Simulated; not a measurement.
# Calculated records

```
! title: Which settings matter for the resistivity of Cr (Im-3m)
! method: DFT PBE, scalar-relativistic, plane waves, PAW
! program: unnamed code
! settings of one run: cutoff 420 eV, 15×15×15 k-mesh, Methfessel-Paxton occupations, smearing width 0.2 eV, 16×16×16 scattering mesh, 3×3×3 q-mesh
! cost: 17 runs, 9.4 min in all on 4 threads of Intel Xeon 6975P-C (Granite Rapids), shared host (the runs of this entry)
! notes: The resistivity is not converged: the component that moves most changes by 12 % between the two finest meshes at 300 K. No spin polarisation, while the real metal orders magnetically. Spin-disorder or residual scattering, left out here, can add to the phonon part. The Sommerfeld coefficient follows from γ = (π²/3) k_B² N(E_F)(1 + λ) with both spins counted, 2.20 with the factor and 1.59 without (mJ/(mol K²), run with k mesh 15×15×15). In the run quoted no mode is imaginary at the wavevectors of the 3×3×3 mesh; another run of the session found or stopped at an imaginary mode. Only scattering by harmonic phonons counts; [rest of the remark cut]
! run: PBE, q 3×3×3, k 15×15×15, scattering 16×16×16 (k mesh 15×15×15)
! coupling constant λ: 0.382
! log mean phonon energy ħω_log: 29.0 meV
! states at the Fermi level: 0.338 states/eV/spin/cell
! resistivity at 300 K: 7.81 μΩ cm
! Drude plasma energy: 6.93 eV
! resistivity times mean free path: 6.06 × 10⁻¹⁶ Ω m²
! Hall coefficient at 300 K: 17 × 10⁻¹¹ m³/C
! change between its two finest scattering meshes: λ 0 %, resistivity at 300 K 12 %
! time of that run: 56 s
CELL_PARAMETERS angstrom
-1.42413 1.42413 1.42413
1.42413 -1.42413 1.42413
1.42413 1.42413 -1.42413
ATOMIC_POSITIONS crystal
Cr 0.00000 0.00000 0.00000
```

[Logs are printed without paths, hosts, clocks, repeated set-up lines and the standing remarks that a program may print on its own settings, such as how far it seeks lower states.]

[Hosts, paths, dates, database ids (printed as entryN), source tags and the programs' standing remarks are cut or masked in the printed files.]
